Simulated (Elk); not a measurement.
**RbBr (Pm-3m): optical spectra by all-electron TDDFT kernels and BSE**

Wanted: ε₂ and ε(0) of RbBr (Pm-3m) at five levels, with cost.

Main program and level: Elk 11.2.3 (patched build); LDA with a scissors shift, linear response and BSE, all-electron APW+lo.

Most raw output is cut from this account.

## 1. The starting structure

Symmetry: Pm-3m, No. 221, cubic system. Conventional cell: a = 4.126 Å, b = 4.126 Å, c = 4.126 Å, α = 90.00°, β = 90.00°, γ = 90.00°. Nearest to Rb lie 8 Br at 3.57 Å. Nearest to Br lie 8 Rb at 3.57 Å. Farther neighbours and most contacts between anions are not listed.

The cell and positions are those that the Materials Project relaxed with its own functionals (PBE, PBE+U or r2SCAN), kept fixed. This is not the form that RbBr usually takes at ambient conditions.

## 2. Ground state

elk.in reads:

```
tasks
  0

xctype
  3

rgkmax
  8.5

gmaxvr
  18.0

lmaxapw
  10

lmaxo
  8

nxlo
  2

lorbcnd
  .true.

autolinengy
  .true.

tshift
  .false.

ngridk
  6 6 6

swidth
  0.0005

maxscl
  80

sppath
  './'

avec
  7.7971560660 0.0000000000 0.0000000000
  0.0000000000 7.7971560660 0.0000000000
  0.0000000000 0.0000000000 7.7971560660

atoms
  2
  'Rb.in'
  1
  0.0000000000 0.0000000000 0.0000000000
  'Br.in'
  1
  0.5000000000 0.5000000000 0.5000000000
```

Launch:

```sh
> OMP_NUM_THREADS=4 elk > log
```

The job ended after 10 s (4 threads of Arm Neoverse V1, shared host; peak memory 0.19 GiB; 31 s of CPU time).

Gap 3.67 eV, least direct gap 3.83 eV on this mesh.

## 3. TB09 potential

The TB09 potential is fitted to give wider gaps than a GGA at the cost of a density functional; the difference of the two least direct gaps sets the scissors shift.

elk.in, as its differences from that of step 2:

```diff
@@ -4,3 +4,3 @@
 xctype
-  3
+  100 208 12
 
@@ -18,9 +18,3 @@
 
-nxlo
-  2
-
 lorbcnd
-  .true.
-
-autolinengy
   .true.
@@ -37,3 +31,12 @@
 maxscl
-  80
+  35
+
+mixtype
+  3
+
+epspot
+  1.e-5
+
+epsengy
+  1.0
```

Launch:

```sh
> OMP_NUM_THREADS=4 elk > log
```

Wall time 55 s (4 threads); peak memory 0.24 GiB.

Gap 6.30 eV, least direct gap 6.42 eV on this mesh. The potential's own target was not met, but the gap had settled. The shift taken is 2.588 eV.

## 4. Shifted mesh for spectra

Spectra converge faster on a mesh shifted off the symmetry points, so the states are solved again there.

elk.in, as its differences from that of step 3:

```diff
@@ -4,3 +4,3 @@
 xctype
-  100 208 12
+  3
 
@@ -18,3 +18,9 @@
 
+nxlo
+  2
+
 lorbcnd
+  .true.
+
+autolinengy
   .true.
@@ -25,3 +31,3 @@
 ngridk
-  6 6 6
+  4 4 4
 
@@ -31,12 +37,9 @@
 maxscl
-  35
+  80
 
-mixtype
-  3
+vkloff
+  0.05 0.15 0.25
 
-epspot
-  1.e-5
-
-epsengy
-  1.0
+nempty
+  10
```

Launch:

```sh
> OMP_NUM_THREADS=4 elk > log
```

The job ended after 25 s (4 threads; peak memory 0.21 GiB; 90 s of CPU time).

Gap 3.84 eV, least direct gap 3.99 eV on this mesh.

## 5. Independent particles

The simplest spectrum: a sum over transitions, no local fields.

elk.in, as its differences from that of step 4:

```diff
@@ -1,3 +1,4 @@
 tasks
-  0
+  120
+  121
 
@@ -33,8 +34,2 @@
 
-swidth
-  0.0005
-
-maxscl
-  80
-
 vkloff
@@ -44,2 +39,20 @@
   10
+
+swidth
+  0.00551
+
+scissor
+  0.09512
+
+gmaxrf
+  2.5
+
+wplot
+  308 100 0
+  0.0 0.5667
+
+optcomp
+  1 1
+  2 2
+  3 3
```

Launch:

```sh
> OMP_NUM_THREADS=4 elk > log
```

It took 1.8 s on 4 threads; peak memory 0.15 GiB.

ε(0) = 2.78, tallest peak 5.22 at 9.11 eV.

## 6. RPA with local fields

Local fields come in through the Hartree kernel.

elk.in, as its differences from that of step 5:

```diff
@@ -1,4 +1,3 @@
 tasks
-  120
-  121
+  320
 
@@ -47,3 +46,3 @@
 gmaxrf
-  2.5
+  1.5
 
@@ -57,2 +56,5 @@
   3 3
+
+fxctype
+  1
```

Launch:

```sh
> OMP_NUM_THREADS=4 elk > log
```

Wall time 7.8 s (4 threads); peak memory 0.16 GiB; 29 s of CPU time.

ε(0) = 2.45, tallest peak 3.67 at 9.16 eV.

## 7. Bootstrap kernel

The bootstrap kernel is long-ranged and tied to the screening, and can bind an exciton.

elk.in, as its differences from that of step 6:

```diff
@@ -58,3 +58,3 @@
 fxctype
-  1
+  210
```

Launch:

```sh
> OMP_NUM_THREADS=4 elk > log
```

Run time: 8.1 s. Hardware: 4 threads; peak memory 0.16 GiB.

ε(0) = 2.89, tallest peak 5.95 at 8.26 eV.

## 8. Adiabatic LDA kernel

A local kernel lacks the 1/q² term that binds excitons in a solid.

elk.in, as its differences from that of step 7:

```diff
@@ -58,3 +58,3 @@
 fxctype
-  210
+  3
```

Launch:

```sh
> OMP_NUM_THREADS=4 elk > log
```

Run time: 11 s. Hardware: 4 threads; peak memory 0.16 GiB; 32 s of CPU time.

ε(0) = 2.58, tallest peak 4.16 at 9.16 eV.

## 9. Inverse dielectric matrix

The static inverse dielectric matrix screens the electron-hole attraction in the next steps.

elk.in, as its differences from that of step 8:

```diff
@@ -1,3 +1,3 @@
 tasks
-  320
+  180
 
@@ -46,3 +46,3 @@
 gmaxrf
-  1.5
+  2.5
 
@@ -56,5 +56,2 @@
   3 3
-
-fxctype
-  3
```

Launch:

```sh
> OMP_NUM_THREADS=4 elk > log
```

The job ended after 2.4 min (4 threads; peak memory 0.17 GiB; 9.3 min of CPU time).

## 10. BSE

Light makes an electron and a hole together. The Bethe-Salpeter equation adds their screened attraction and their exchange, in a window of bands around the gap.

elk.in, as its differences from that of step 9:

```diff
@@ -1,3 +1,5 @@
 tasks
-  180
+  185
+  186
+  187
 
@@ -57,2 +59,8 @@
 
+nvbse
+  3
+
+ncbse
+  3
+
 sppath
```

Launch:

```sh
> OMP_NUM_THREADS=4 elk > log
```

Elapsed: 58 s, on 4 threads; peak memory 0.17 GiB; 4.2 min of CPU time.

ε(0) = 2.18, tallest peak 5.50 at 7.76 eV; lowest state 5.584 eV.

The ε₂, BSE has structure finer than the step of the table below, so its rows give means over 0.5 eV, whole bins alone (the curve runs from 0 to 15.4 eV). Peaks (eV: height): 5.61: 4.16, 7.01: 3.98, 7.76: 5.50.

Broadening 0.15 eV; scissors 2.59 eV from TB09; shifted mesh; transition window only; mean of xx, yy and zz. Limits: finite bands, cutoff and mesh; coarse k mesh; exciton not shown settled in the k mesh. ε₂, BSE against photon energy; means over each step:

```tsv
photon energy (eV)	ε₂, BSE
0.5	0.00366
1.0	0.00758
1.5	0.0121
2.0	0.0176
2.5	0.0248
3.0	0.0350
3.5	0.0510
4.0	0.0792
4.5	0.142
5.0	0.380
5.5	2.56
6.0	1.74
6.5	3.57
7.0	3.53
7.5	3.50
8.0	3.08
8.5	1.97
9.0	1.77
9.5	1.81
10.0	0.907
10.5	0.716
11.0	0.359
11.5	0.122
12.0	0.0546
12.5	0.0365
13.0	0.0271
13.5	0.0212
14.0	0.0171
14.5	0.0141
15.0	0.0119
```

## 11. BSE, triplet (no exchange term)

elk.in, as its differences from that of step 10:

```diff
@@ -65,2 +65,5 @@
 
+hxbse
+  .false.
+
 sppath
```

Launch:

```sh
> OMP_NUM_THREADS=4 elk > log
```

The job ended after 47 s (4 threads; peak memory 0.17 GiB; 3.1 min of CPU time).

The lowest triplet lies at 5.524 eV; without spin-orbit coupling triplets are dark, so no spectrum is read.

## 12. BSE, no direct term

elk.in, as its differences from that of step 11:

```diff
@@ -65,3 +65,3 @@
 
-hxbse
+hdbse
   .false.
```

Launch:

```sh
> OMP_NUM_THREADS=4 elk > log
```

Run time: 13 s. Hardware: 4 threads; peak memory 0.17 GiB; 64 s of CPU time.

ε(0) = 1.88, tallest peak 3.85 at 9.26 eV; lowest state 6.587 eV.

## 13. BSE, fewer transitions

elk.in, as its differences from that of step 12:

```diff
@@ -60,9 +60,6 @@
 nvbse
-  3
+  2
 
 ncbse
-  3
-
-hdbse
-  .false.
+  2
```

Launch:

```sh
> OMP_NUM_THREADS=4 elk > log
```

Elapsed: 40 s, on 4 threads; peak memory 0.17 GiB; 2.8 min of CPU time.

ε(0) = 1.84, tallest peak 3.89 at 6.56 eV; lowest state 5.624 eV.

## 14. BSE, beyond Tamm-Dancoff

elk.in, as its differences from that of step 13:

```diff
@@ -60,6 +60,9 @@
 nvbse
-  2
+  3
 
 ncbse
-  2
+  3
+
+bsefull
+  .true.
```

Launch:

```sh
> OMP_NUM_THREADS=4 elk > log
```

It took 98 s on 4 threads; peak memory 0.2 GiB; 6.5 min of CPU time.

ε(0) = 2.18, tallest peak 5.53 at 7.71 eV; lowest state 5.584 eV.

## 15. BSE, a keyword of another program

elk.in, as its differences from that of step 14:

```diff
@@ -65,4 +65,4 @@
 
-bsefull
-  .true.
+nbandso
+  4
```

Launch:

```sh
> OMP_NUM_THREADS=4 elk > log
```

Run time: 0.01 s. Hardware: 4 threads; peak memory 0.05 GiB.

The run stopped with an error after 0.01 s.

The program's words: Error(readinput): invalid block name : nbandso

The fault put into this input: a keyword that this program doesn't know.

## 16. The spectra together

All on the shifted 4×4×4 mesh, broadened by 0.15 eV. Times are wall times on 4 threads of Arm Neoverse V1, shared host, good to a factor of about two. BSE times leave out the screening step.

```tsv
level	ε(0)	tallest peak (eV)	height	lowest state (eV)	binding (eV)	time
independent particles	2.78	9.11	5.22	-	-	1.8 s
RPA with local fields	2.45	9.16	3.67	-	-	7.8 s
bootstrap kernel	2.89	8.26	5.95	-	-	8.1 s
adiabatic LDA kernel	2.58	9.16	4.16	-	-	11 s
BSE	2.18	7.76	5.50	5.584	0.996	58 s
BSE, triplet (no exchange term)	-	-	-	5.524	1.056	47 s
BSE, no direct term	1.88	9.26	3.85	6.587	-0.007	13 s
BSE, fewer transitions	1.84	6.56	3.89	5.624	0.956	40 s
BSE, beyond Tamm-Dancoff	2.18	7.71	5.53	5.584	0.996	98 s
```

## 17. Outcome

| Quantity | Value |
| --- | --- |
| LDA gap | 3.67 eV |
| TB09 gap | 6.30 eV (loop not fully converged; the shift rests on it) |
| lowest exciton, BSE | 5.58 eV (not settled in the k mesh) |
| kernel nearest to BSE | bootstrap kernel |

Judged by the weight under ε₂ up to 1 eV above the direct gap, bootstrap kernel comes nearest to BSE (37 % of it); the others hold 15 % (independent particles), 14 % (adiabatic LDA kernel) and 13 % (RPA with local fields). BSE puts the lowest exciton at 5.58 eV, 1.00 eV under the least direct gap on this mesh; one mesh cell's Coulomb term is 1.01 eV, so the binding is not shown settled. Local fields lower ε(0) from 2.78 to 2.45. BSE gives 2.18 from its narrow window of bands, against 1.88 without the direct term. No kernel puts its tallest peak under the direct gap; smaller peaks under it are not judged by this test. The variant «triplet (no exchange term)» moves the lowest state by −0.060 eV. The variant «no direct term» moves the lowest state by +1.003 eV. The variant «fewer transitions» moves the lowest state by +0.040 eV. The variant «beyond Tamm-Dancoff» moves the lowest state by under 1 meV. The mesh is coarse, so peak shapes are jagged and only trends between levels carry over. The shifted mesh breaks the symmetry, so axes that should agree can differ.

[Paths, hosts, dates, memory and timing lines, banners, echoed tables and standing remarks are left out of the program output.]

[Logs are printed without paths, hosts, clocks, repeated set-up lines and the standing remarks that a program may print on its own settings, such as how far it seeks lower states.]

[Runs of the session that timed out or met a known fault of the program may be left out.]

[Hosts, paths, dates, database ids (printed as entryN), source tags and the programs' standing remarks are cut or masked in the printed files.]
